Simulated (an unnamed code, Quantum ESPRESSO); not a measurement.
# CsH: vibrational entropy S against temperature, fitted and tested on a withheld row

The database entry behind the starting cell differs from later determinations by our own check (0.1 to 0.3 % short, probably kX units), so it need not match the best structure at ambient conditions.

System: CsH, 1 Cs and 1 H in the cell, space group Fm-3m. Cell as run: a = 4.309, b = 4.309, c = 4.309 Å, angles 60.0, 60.0, 60.0°, 2 atoms.

Method: DFT LDA, scalar-relativistic, plane waves, PseudoDojo norm-conserving pseudopotentials (Quantum ESPRESSO 7.5). Settings shared by all rows: cutoff 74 Ry, 6×6×6 k-mesh, fixed occupations, 2×2×2 q-mesh, acoustic sum rule “crystal”, DOS mesh 13×13×13. These are harmonic frequencies at zero temperature: anharmonic shifts and linewidths and thermal expansion are left out. Spin-orbit coupling is left out, which can matter for the heavy elements here. The q mesh stands for a supercell only 8.6 Å across, so branches between the solved wavevectors are rough. The cutoff lies under the value recommended for these files.

Harmonic thermodynamic functions per atom, summed over the density of states scaled to three modes an atom; melting is ignored.

The table, with one value held back:

```csv
temperature (K),vibrational entropy S (J/mol-atom/K)
0,0.00
50,10.95
100,19.03
200,28.63
300,35.84
400,?
500,46.61
600,50.77
700,54.38
800,57.55
900,60.38
1000,62.92
```

**Question.** Choose a law, fit it, and give the withheld vibrational entropy S (temperature = 400 K).

**Law.** At high temperature the harmonic entropy is S = 3R [ln(T/θ₀) + 1] + b/T², with kθ₀ the geometric mean of ħω, so S − 3R ln T is a straight line in 1/T² (3R = 24.943 J/(mol K), T in K). Only rows from 300 K up are used. In symbols, S − 3R ln T = c0 + c1 (10⁴/T²), with vibrational entropy S in J/mol-atom/K.

**Fit.** Least squares on 7 rows: the means are 0.0338953 for 10⁴/T² and -108.645 for S − 3R ln T; the sums about the means are Sxx = 0.00758787 and Sxy = 0.219947. So c1 = Sxy/Sxx = 28.9867 and c0 = -108.645 − c1 × 0.0338953 = -109.628.

```csv
temperature (K),10⁴/T²,S − 3R ln T,computed,fit,computed − fit
300,0.11111,-106.4317,35.84,35.864,-0.024
500,0.04,-108.4035,46.61,46.545,0.065
600,0.027778,-108.7912,50.77,50.738,0.032
700,0.020408,-109.0262,54.38,54.370,0.010
800,0.015625,-109.1869,57.55,57.562,-0.012
900,0.012346,-109.2949,60.38,60.405,-0.025
1000,0.01,-109.3829,62.92,62.965,-0.045
```

The intercept is 3R (1 − ln θ₀), so θ₀ = exp(1 − c0/3R) = 220 K, or 153 cm⁻¹.

**Prediction.** At temperature = 400 K, 10⁴/T² = 0.0625, the fit gives S − 3R ln T = -107.8163, so the law predicts 41.631 J/mol-atom/K. The computed value is 41.71 J/mol-atom/K, 0.079 above the prediction (0.2 % of it). The row lies between fitted rows, so this is an interpolation.

Wall times in the study that this comes from, which may hold more runs than are used here (LDA, CsH, 2 atoms, k-mesh 6×6×6, cutoff 74 Ry), on shared hosts:

| program | run | q-mesh | hardware | wall time |
| --- | --- | --- | --- | --- |
| Quantum ESPRESSO's pw.x | SCF | – | 2 MPI ranks of Intel Xeon 6975P-C (Granite Rapids) | 3.7 s |
| Quantum ESPRESSO's ph.x | phonons by linear response | 2×2×2 | 2 MPI ranks of Intel Xeon 6975P-C (Granite Rapids) | 2.4 min |
| Quantum ESPRESSO's matdyn.x | phonon density of states | 2×2×2 | 1 thread of Intel Xeon 6975P-C (Granite Rapids) | 3.8 s |

Each time is that of one step. Some steps read the files of earlier runs, which need not all be listed here.

[Host names and launcher messages were left out of these logs when they were recorded.]

[Logs are printed without paths, hosts, clocks, repeated set-up lines and the standing remarks that a program may print on its own settings, such as how far it seeks lower states.]

[Hosts, paths, dates, database ids (printed as entryN), source tags and the programs' standing remarks are cut or masked in the printed files.]
